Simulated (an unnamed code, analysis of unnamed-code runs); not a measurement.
# The substitutional impurity Ca_B in BP (F-43m) at charge −1

Aim: the structure, spin and electronic states of Ca_B in BP (F-43m) with charge −1. The model is a cell of 64 host atoms with 1 B taken out and 1 Ca put in.

Method: plane-wave PAW DFT, LDA; relaxation and single points of a defect supercell at fixed charge in a uniform background, in the unnamed code.

## Step 1: Starting point

The cell holds 64 atoms: 31 B, 32 P and 1 Ca. Its edges and angles: a = 8.981 Å, b = 8.981 Å, c = 8.981 Å, α = 90.0°, β = 90.0°, γ = 90.0°. It derives from BP (space group F-43m). Nearest the centre at fractional (0.500, 0.500, 0.500): Ca57 at 0.00 Å, P8 at 1.94 Å, P53 at 1.94 Å, P31 at 1.94 Å, P46 at 1.94 Å, B27 at 3.18 Å, B19 at 3.18 Å, B12 at 3.18 Å. The cell carries charge −1.

Known beforehand: the electronic dielectric constant, 9.30, and the static one, 9.45, computed on the host (DFPT, PBEsol, on the LDA cell), and a cell off the functional's own equilibrium shifts the ionic part.

The cell's shortest repeat is 9.0 Å.

## Step 2: Geometry, LDA

Each atom starts 0.05 Å or so off its site in a random direction: a symmetric start keeps its symmetry, and would miss off-centre moves and Jahn–Teller distortions. Forces are taken at the zone centre alone. The cell holds 1 electron more than the neutral one, with a uniform background that keeps it neutral on the whole.

qm1.relax_smeared/input.yaml reads:

```yaml
crystal:
  lattice:
    - [8.98063008, 0.0, 0.0]
    - [0.0, 0.0, -8.98063008]
    - [0.0, 8.98063008, 0.0]
  atoms:
    - { symbol: B, position: [0.0, 0.0, 0.0] }
    - { symbol: B, position: [0.0, 0.25, 0.25] }
    - { symbol: B, position: [0.25, 0.0, 0.25] }
    - { symbol: B, position: [0.25, 0.25, 0.0] }
    - { symbol: P, position: [0.125, 0.125, 0.375] }
    - { symbol: P, position: [0.125, 0.375, 0.125] }
    - { symbol: P, position: [0.375, 0.125, 0.125] }
    - { symbol: P, position: [0.375, 0.375, 0.375] }
    - { symbol: B, position: [0.0, 0.0, 0.5] }
    - { symbol: B, position: [0.0, 0.25, 0.75] }
    - { symbol: B, position: [0.25, 0.0, 0.75] }
    - { symbol: B, position: [0.25, 0.25, 0.5] }
    - { symbol: P, position: [0.125, 0.125, 0.875] }
    - { symbol: P, position: [0.125, 0.375, 0.625] }
    - { symbol: P, position: [0.375, 0.125, 0.625] }
    - { symbol: P, position: [0.375, 0.375, 0.875] }
    - { symbol: B, position: [0.0, 0.5, 0.0] }
    - { symbol: B, position: [0.0, 0.75, 0.25] }
    - { symbol: B, position: [0.25, 0.5, 0.25] }
    - { symbol: B, position: [0.25, 0.75, 0.0] }
    - { symbol: P, position: [0.125, 0.625, 0.375] }
    - { symbol: P, position: [0.125, 0.875, 0.125] }
    - { symbol: P, position: [0.375, 0.625, 0.125] }
    - { symbol: P, position: [0.375, 0.875, 0.375] }
    - { symbol: B, position: [0.0, 0.5, 0.5] }
    - { symbol: B, position: [0.0, 0.75, 0.75] }
    - { symbol: B, position: [0.25, 0.5, 0.75] }
    - { symbol: B, position: [0.25, 0.75, 0.5] }
    - { symbol: P, position: [0.125, 0.625, 0.875] }
    - { symbol: P, position: [0.125, 0.875, 0.625] }
    - { symbol: P, position: [0.375, 0.625, 0.625] }
    - { symbol: P, position: [0.375, 0.875, 0.875] }
    - { symbol: B, position: [0.5, 0.0, 0.0] }
    - { symbol: B, position: [0.5, 0.25, 0.25] }
    - { symbol: B, position: [0.75, 0.0, 0.25] }
    - { symbol: B, position: [0.75, 0.25, 0.0] }
    - { symbol: P, position: [0.625, 0.125, 0.375] }
    - { symbol: P, position: [0.625, 0.375, 0.125] }
    - { symbol: P, position: [0.875, 0.125, 0.125] }
    - { symbol: P, position: [0.875, 0.375, 0.375] }
    - { symbol: B, position: [0.5, 0.0, 0.5] }
    - { symbol: B, position: [0.5, 0.25, 0.75] }
    - { symbol: B, position: [0.75, 0.0, 0.75] }
    - { symbol: B, position: [0.75, 0.25, 0.5] }
    - { symbol: P, position: [0.625, 0.125, 0.875] }
    - { symbol: P, position: [0.625, 0.375, 0.625] }
    - { symbol: P, position: [0.875, 0.125, 0.625] }
    - { symbol: P, position: [0.875, 0.375, 0.875] }
    - { symbol: B, position: [0.5, 0.5, 0.0] }
    - { symbol: B, position: [0.5, 0.75, 0.25] }
    - { symbol: B, position: [0.75, 0.5, 0.25] }
    - { symbol: B, position: [0.75, 0.75, 0.0] }
    - { symbol: P, position: [0.625, 0.625, 0.375] }
    - { symbol: P, position: [0.625, 0.875, 0.125] }
    - { symbol: P, position: [0.875, 0.625, 0.125] }
    - { symbol: P, position: [0.875, 0.875, 0.375] }
    - { symbol: Ca, position: [0.5, 0.5, 0.5] }
    - { symbol: B, position: [0.5, 0.75, 0.75] }
    - { symbol: B, position: [0.75, 0.5, 0.75] }
    - { symbol: B, position: [0.75, 0.75, 0.5] }
    - { symbol: P, position: [0.625, 0.625, 0.875] }
    - { symbol: P, position: [0.625, 0.875, 0.625] }
    - { symbol: P, position: [0.875, 0.625, 0.625] }
    - { symbol: P, position: [0.875, 0.875, 0.875] }
  host:
    repeats: [2, 2, 2]
    atoms:
      - { symbol: B, position: [0.0, 0.0, 0.0] }
      - { symbol: B, position: [0.0, 0.5, 0.5] }
      # ... 6 more atoms of the perfect host
total_charge: -1
basis:
  ecutwfc: 420
  xc_grid: 2
hamiltonian:
  xc: lda
kpoints:
  mp_grid: { grid: [1, 1, 1] }
scf:
  occupations: { method: fermi_dirac, width: 0.01 }
  max_iter: 80
output:
  forces: true
  charged_corrections:
    epsilon: 9.3
    static_epsilon: 9.45
    defect_position: [0.5, 0.5, 0.5]
relax:
  f_tol: 0.01
  max_steps: 80
  random_displacement: { amplitude: 0.05, seed: 19 }
checkpoint:
  write: "../qm1.relax_smeared.run"
  compress: false
  write_wavefunctions: true
  write_every: 100000
```

Started as:

```console
$ dft run input.yaml --threads 4 --pin off --max-ram 7536MiB --backend cpu --events-out ev --progress --plain --runs-dir out
```

Numbers of over 12 decimals in the logs are rounded to 6 here.

The program printed:

```text
[... repeated set-up lines and file paths are left out, and long positions are rounded to six places ...]
Engine: dft, aarch64-unknown-linux-gnu
Pseudopotentials: kind: paw
Pseudopotential: B, paw, valence charge 3, recommended cutoff 420 eV (normal), B.paw
Pseudopotential: P, paw, valence charge 5, recommended cutoff 420 eV (normal), P.paw
Pseudopotential: Ca, paw, valence charge 10, recommended cutoff 420 eV (normal), Ca.paw
Functional definition: SPW92
  exchange = slater_x
  correlation = pw_c
Crystal: 64 atoms, lattice volume = 724.303 Å³
Basis set: ecut = 420 eV, 14147 PW (Γ), exchange–correlation on 128×128×128 points (8 copies of the dense FFT grid, shifted against one another)
Bands: 196, of which v1, the nominal top of the filled ones, is band 132 counted from 1 (131 counted from 0)
Symmetry: 1 space group operations
k-points: 1
Non-local potential: B, projectors of the file, l = 0: 2, l = 1: 2, l = 2: 1
Non-local potential: P, projectors of the file, l = 0: 2, l = 1: 2, l = 2: 2
Non-local potential: Ca, projectors of the file, l = 0: 3, l = 1: 2, l = 2: 2
PAW form: soft (Blöchl's): semilocal exchange-correlation on the pseudo side does not see the compensation charge
PAW frozen core: B, regenerated for the run's functional, and the local potential with it (the file was generated under x = pbe(κ = 0.804, μ = 0.219515), c = pbe(β = 0.066725))
PAW frozen core: P, regenerated for the run's functional, and the local potential with it (the file was generated under x = pbe(κ = 0.804, μ = 0.219515), c = pbe(β = 0.066725))
PAW frozen core: Ca, regenerated for the run's functional, and the local potential with it (the file was generated under x = pbe(κ = 0.804, μ = 0.219515), c = pbe(β = 0.066725))
PAW one-centre angular grid: B, 110 points (default); XC on 64 Gauss nodes
PAW one-centre angular grid: P, 110 points (default); XC on 64 Gauss nodes
PAW one-centre angular grid: Ca, 110 points (default); XC on 64 Gauss nodes
Initial density: superposition of atomic densities (neutral atoms scaled as one to the charged cell's electrons: chi_scale 0, normalization atom), corrected by the library's trained network
Initial wavefunctions: pseudopotential atomic-orbital guess
Functional: x = slater, c = lda
SCF iter   1: F=—  HF=-29641.987027 eV  |F-HF|=—  |Δ(HF+E_count)|=         —  Δρ=9.23e-3  dr2=1.94e0  ethr=1.77e-3  ⟨swp⟩=6.0  Hψ=905  notcnv=0  defer=51
preconditioner: auto → Resta (q_TF=auto, 2.306 Å⁻¹)  ε∞=5.2  [insulator: Δε(μ)=0.735 eV  Ē_g=10.945 eV  σ=0.010 eV  W_gap=1.00  n_scr=146 (ndim 8)  ℏωp=22.3 eV  f_vac=0.000  D(μ)=0.00/eV (n_scr^D=0)  ε∞_Penn≈5.2]
SCF iter   2: F=—  HF=-29641.683477 eV  |F-HF|=—  |Δ(HF+E_count)|=   3.04e-1  Δρ=3.90e-3  dr2=1.22e-1  ethr=7.36e-4  ⟨swp⟩=2.0  Hψ=365  notcnv=0  defer=56
SCF iter   3: F=—  HF=-29641.658257 eV  |F-HF|=—  |Δ(HF+E_count)|=   2.52e-2  Δρ=2.06e-3  dr2=2.77e-2  ethr=4.63e-5  ⟨swp⟩=3.0  Hψ=281  notcnv=0  defer=56
SCF iter   4: F=—  HF=-29641.652667 eV  |F-HF|=—  |Δ(HF+E_count)|=   5.59e-3  Δρ=6.59e-4  dr2=3.12e-3  ethr=1.05e-5  ⟨swp⟩=2.0  Hψ=280  notcnv=0  defer=56
SCF iter   5: F=—  HF=-29641.652087 eV  |F-HF|=—  |Δ(HF+E_count)|=   5.81e-4  Δρ=1.11e-4  dr2=1.06e-4  ethr=1.18e-6  ⟨swp⟩=3.0  Hψ=274  notcnv=0  defer=56
SCF iter   6: F=—  HF=-29641.652797 eV  |F-HF|=—  |Δ(HF+E_count)|=   7.10e-4  Δρ=1.76e-5  dr2=3.05e-6  ethr=4.00e-8  ⟨swp⟩=2.0  Hψ=199  notcnv=0  defer=56
SCF iter   7: F=-29641.652797 eV  HF=-29641.652797 eV  |F-HF|=5.67e-8  |Δ(HF+E_count)|=   1.47e-7  Δρ=4.59e-6  dr2=1.56e-7  ethr=9.47e-10  ⟨swp⟩=4.0  Hψ=548  notcnv=0
SCF 1 converged in 7 iterations: F = -29641.652797 eV  dr2 = 1.56e-7
  greatest PAW one-centre occupation: 0.997 electrons in one spin orbital (limit 2), on the Ca atom at site 56 (counted from 0), in its partial waves of l = 0
relax step   1: F+E_penalty+E_count = -29641.65279664 eV  Δ(F+E_penalty+E_count) = +0.000e0 eV  max|allowed force component| = 8.333e0 eV/Å  Δτ_max = 0.0000 Å  (7 SCF iters, dr2 threshold 2.50e-6 eV, accepted)
[... the SCF cycles and remarks between the steps are left out from here to the last step ...]
relax step   2: F+E_penalty+E_count = -29649.22979876 eV  Δ(F+E_penalty+E_count) = -7.577e0 eV  max|allowed force component| = 4.243e0 eV/Å  Δτ_max = 0.1949 Å  (5 SCF iters, dr2 threshold 1.00e-4 eV, accepted)
relax step   3: F+E_penalty+E_count = -29652.83174137 eV  Δ(F+E_penalty+E_count) = -3.602e0 eV  max|allowed force component| = 1.190e0 eV/Å  Δτ_max = 0.1970 Å  (5 SCF iters, dr2 threshold 1.00e-4 eV, accepted)
relax step   4: F+E_penalty+E_count = -29653.37462312 eV  Δ(F+E_penalty+E_count) = -5.429e-1 eV  max|allowed force component| = 7.453e-1 eV/Å  Δτ_max = 0.2000 Å  (5 SCF iters, dr2 threshold 1.00e-4 eV, accepted)
relax step   5: F+E_penalty+E_count = -29653.60219751 eV  Δ(F+E_penalty+E_count) = -2.276e-1 eV  max|allowed force component| = 4.367e-1 eV/Å  Δτ_max = 0.2000 Å  (5 SCF iters, dr2 threshold 4.37e-5 eV, accepted)
relax step   6: F+E_penalty+E_count = -29653.65402907 eV  Δ(F+E_penalty+E_count) = -5.183e-2 eV  max|allowed force component| = 5.777e-1 eV/Å  Δτ_max = 0.1915 Å  (5 SCF iters, dr2 threshold 6.55e-5 eV, accepted)
relax step   7: F+E_penalty+E_count = -29653.71427008 eV  Δ(F+E_penalty+E_count) = -6.024e-2 eV  max|allowed force component| = 3.143e-1 eV/Å  Δτ_max = 0.2000 Å  (5 SCF iters, dr2 threshold 1.00e-4 eV, accepted)
relax step   8: F+E_penalty+E_count = -29653.75467794 eV  Δ(F+E_penalty+E_count) = -4.041e-2 eV  max|allowed force component| = 1.613e-1 eV/Å  Δτ_max = 0.1911 Å  (5 SCF iters, dr2 threshold 2.93e-5 eV, accepted)
relax step   9: F+E_penalty+E_count = -29653.76247980 eV  Δ(F+E_penalty+E_count) = -7.802e-3 eV  max|allowed force component| = 5.606e-2 eV/Å  Δτ_max = 0.0423 Å  (4 SCF iters, dr2 threshold 6.85e-6 eV, accepted)
relax step  10: F+E_penalty+E_count = -29653.76405165 eV  Δ(F+E_penalty+E_count) = -1.572e-3 eV  max|allowed force component| = 2.384e-2 eV/Å  Δτ_max = 0.0503 Å  (6 SCF iters, dr2 threshold 3.80e-7 eV, accepted)
relax step  11: F+E_penalty+E_count = -29653.76436364 eV  Δ(F+E_penalty+E_count) = -3.120e-4 eV  max|allowed force component| = 1.865e-2 eV/Å  Δτ_max = 0.0299 Å  (6 SCF iters, accepted)
SCF iter   1: F=—  HF=-29653.763895 eV  |F-HF|=—  |Δ(HF+E_count)|=         —  Δρ=2.48e-4  dr2=5.97e-4  ethr=4.89e-6  ⟨swp⟩=5.0  Hψ=473  notcnv=0  defer=56
SCF iter   2: F=—  HF=-29653.763756 eV  |F-HF|=—  |Δ(HF+E_count)|=   1.40e-4  Δρ=1.23e-4  dr2=1.02e-4  ethr=2.26e-7  ⟨swp⟩=2.0  Hψ=357  notcnv=0  defer=56
SCF iter   3: F=—  HF=-29653.763750 eV  |F-HF|=—  |Δ(HF+E_count)|=   5.98e-6  Δρ=2.54e-5  dr2=4.27e-6  ethr=3.86e-8  ⟨swp⟩=2.0  Hψ=271  notcnv=0  defer=56
SCF iter   4: F=—  HF=-29653.764440 eV  |F-HF|=—  |Δ(HF+E_count)|=   6.90e-4  Δρ=4.56e-6  dr2=1.71e-7  ethr=1.62e-9  ⟨swp⟩=2.0  Hψ=272  notcnv=0  defer=56
SCF iter   5: F=-29653.764440 eV  HF=-29653.764440 eV  |F-HF|=9.96e-9  |Δ(HF+E_count)|=   1.55e-8  Δρ=1.26e-6  dr2=1.79e-8  ethr=3.79e-11  ⟨swp⟩=5.0  Hψ=516  notcnv=0
SCF 12 converged in 5 iterations: F = -29653.764440 eV  dr2 = 1.79e-8
relax step  12: F+E_penalty+E_count = -29653.76443986 eV  Δ(F+E_penalty+E_count) = -7.622e-5 eV  max|allowed force component| = 8.309e-3 eV/Å  Δτ_max = 0.0076 Å  (5 SCF iters, accepted)
NSCF: frozen V_eff on 1 k-points
the band table was solved once a step of the walk had ended and its energy, with any forces and stress, was formed, with the checks that follow a solve (1050 applications of the Hamiltonian). They found nothing against the state; [...]
SCF converged after 5 iterations
Free energy (F): -29653.764440 eV
Harris-Foulkes:  -29653.764440 eV  (|F-HF|=9.96e-9)
Internal energy: -29653.764440 eV  (E = F + TS)
E sigma→0 (E₀):  -29653.764440 eV
Fermi energy:    10.606637 eV
--- Per-component energies (eV) ---
  E_band       = 710.797885
  E_kinetic    = 4262.598606
  E_local      = -2883.276663  (includes V_loc(G=0)·N_el)
  E_nonlocal   = 1568.980336
  E_hartree    = 801.453895
  E_xc         = -3168.051184
  E_vxc        = -3405.806282  (∫ρ·V_xc dr)
  E_paw        = -20355.711797  (= ΣΔE_a)
  E_vpaw       = -434.604671  (= ΣTr[D̂ρ^β])
  E_aug_tail   = -0.000020  (compensation charges beyond the density's cutoff)
  E_ewald      = -9885.216890
  E_core_change = 5.459276  (= ΣΔE_core)
  E_smearing   = -0.000000  (= −TS)
  E_closure    = -0.000000  (closes the sum)
  E_deformation_potential = -17.175884  (in the stress; not in F)
  Σ components = -29653.764440   (vs F -29653.764440, Δ=0.00e0)
--- Forces (eV/Å), atoms counted from 1 ---
  atom   1  B     -0.00093587     0.00020074     0.00020294
  atom   2  B     -0.00308348    -0.00036581     0.00118908
  [... 5 atoms left out ...]
  atom   8  P     -0.00365129     0.00108556     0.00208513
  [... 3 atoms left out ...]
  atom  12  B     -0.00007363     0.00084671     0.00141762
  [... 6 atoms left out ...]
  atom  19  B     -0.00069255    -0.00155864    -0.00119795
  [... 7 atoms left out ...]
  atom  27  B      0.00008702     0.00018119     0.00065705
  [... 3 atoms left out ...]
  atom  31  P     -0.00003736    -0.00507937     0.00492344
  [... 10 atoms left out ...]
  atom  42  B      0.00040775     0.00095598    -0.00093643
  [... 1 atom left out ...]
  atom  44  B     -0.00246454    -0.00016046    -0.00452818
  [... 1 atom left out ...]
  atom  46  P      0.00499003     0.00371523     0.00229491
  [... 6 atoms left out ...]
  atom  53  P      0.00225937    -0.00125242    -0.00227426
  [... 3 atoms left out ...]
  atom  57  Ca     0.00378326     0.00315402    -0.00481787
  [... 7 atoms left out ...]
  max |Σ_I F_I| component: 6.67e-5 eV/Å
--- Charged-cell corrections in eV (Makov–Payne, q = -1.000 e, ε = 9.450) ---
  F (periodic)     = -29653.764440  (uncorrected; the corrections below are reported, never added to it)
  E_corr1          = +0.240707  (monopole, q²α_M/2εL)
  F Makov-Payne    = -29653.523733  (F + E_corr1; no measured alignment; for a localised charge, not one spread in a band: unchecked)
  no potential alignment in this run, which stands beside a crystal: run the host's input off dft write-host-input, and read the two finished runs by dft place-levels (neither reads a slab, a wire or a sheet, whose cell leaves a vacuum)
--- Band table (eV) ---
  k-point 0: bands = ["-29.0609", "-10.7631", "-10.6116", "-10.5425", [... 188 left out ...] "16.1748", "16.1788", "16.2233", "16.4083"]
--- Relaxed structure (12 steps of the walk, 12 accepted, 0 SCFs on fresh bases) ---
  F+E_penalty+E_count = -29653.76443986 eV   max|allowed force component| = 8.309e-3 eV/Å
  atoms:
    - { symbol: B, position: [-0.002834, -0.000281, -0.001081] }
    - { symbol: B, position: [-0.002982, 0.249270, 0.248483] }
    [... 5 atoms left out ...]
    - { symbol: P, position: [0.374144, 0.371980, 0.371169] }
    [... 3 atoms left out ...]
    - { symbol: B, position: [0.248523, 0.251173, 0.497289] }
    [... 6 atoms left out ...]
    - { symbol: B, position: [0.248516, 0.498068, 0.250373] }
    [... 7 atoms left out ...]
    - { symbol: B, position: [0.240994, 0.500420, 0.754656] }
    [... 3 atoms left out ...]
    - { symbol: P, position: [0.348716, 0.640189, 0.639432] }
    [... 10 atoms left out ...]
    - { symbol: B, position: [0.491038, 0.245381, 0.754602] }
    [... 1 atom left out ...]
    - { symbol: B, position: [0.751993, 0.245480, 0.495844] }
    [... 1 atom left out ...]
    - { symbol: P, position: [0.671207, 0.321067, 0.676071] }
    [... 6 atoms left out ...]
    - { symbol: P, position: [0.671332, 0.676953, 0.320209] }
    [... 3 atoms left out ...]
    - { symbol: Ca, position: [0.570564, 0.526826, 0.525929] }
    [... 7 atoms left out ...]
```

It took 36 s on 4 threads of Arm Neoverse V1, shared host; peak memory 0.74 GiB; 2.2 min of CPU time.

Step by step:

| step | energy less that of the first step (eV) | largest force component (eV/Å) |
| --- | --- | --- |
| 1 | 0.0000 | 8.3329 |
| 2 | -7.5770 | 4.2426 |
| 3 | -11.1789 | 1.1900 |
| 4 | -11.7218 | 0.7453 |
| 5 | -11.9494 | 0.4367 |
| 6 | -12.0012 | 0.5777 |
| 7 | -12.0615 | 0.3143 |
| 8 | -12.1019 | 0.1613 |
| 9 | -12.1097 | 0.0561 |
| 10 | -12.1113 | 0.0238 |
| 11 | -12.1116 | 0.0187 |
| 12 | -12.1116 | 0.0083 |

The atoms that moved most (Å, from the sites as typed, ahead of the random displacement, the mean shift of all atoms taken out):

| atom | dx | dy | dz | length |
| --- | --- | --- | --- | --- |
| P53 | 0.419 | -0.491 | -0.460 | 0.793 |
| P46 | 0.418 | 0.459 | 0.491 | 0.792 |
| Ca57 | 0.637 | 0.234 | -0.235 | 0.718 |
| P31 | -0.233 | 0.130 | -0.130 | 0.297 |
| B42 | -0.077 | 0.042 | 0.048 | 0.100 |
| B50 | -0.077 | -0.048 | -0.042 | 0.100 |
| B27 | -0.078 | 0.043 | 0.003 | 0.088 |
| B28 | -0.077 | -0.002 | -0.042 | 0.088 |

The largest force component ends at 0.0083 eV/Å, within the tolerance of 0.01 eV/Å. The energy fell by 12.11 eV, counted from the randomly displaced start.

Neighbours of Ca57 at the end:

| atom | distance (Å) |
| --- | --- |
| P31 | 2.459 |
| P46 | 2.460 |
| P53 | 2.460 |
| P8 | 2.641 |
| B60 | 2.654 |
| B59 | 2.655 |
| B58 | 2.947 |
| P63 | 2.995 |
| B51 | 3.018 |
| B44 | 3.019 |

(Continued in part 2 of 2.)

[Logs are printed without paths, hosts, clocks, repeated set-up lines and the standing remarks that a program may print on its own settings, such as how far it seeks lower states.]

[Hosts, paths, dates, database ids (printed as entryN), source tags and the programs' standing remarks are cut or masked in the printed files.]

[A defect's name tells the site on which it was built; relaxed atoms can leave that site.]

[For some hosts the program warned that the k-mesh of the response run may be too coarse for force constants and the static dielectric constant; such warnings are not shown here.]
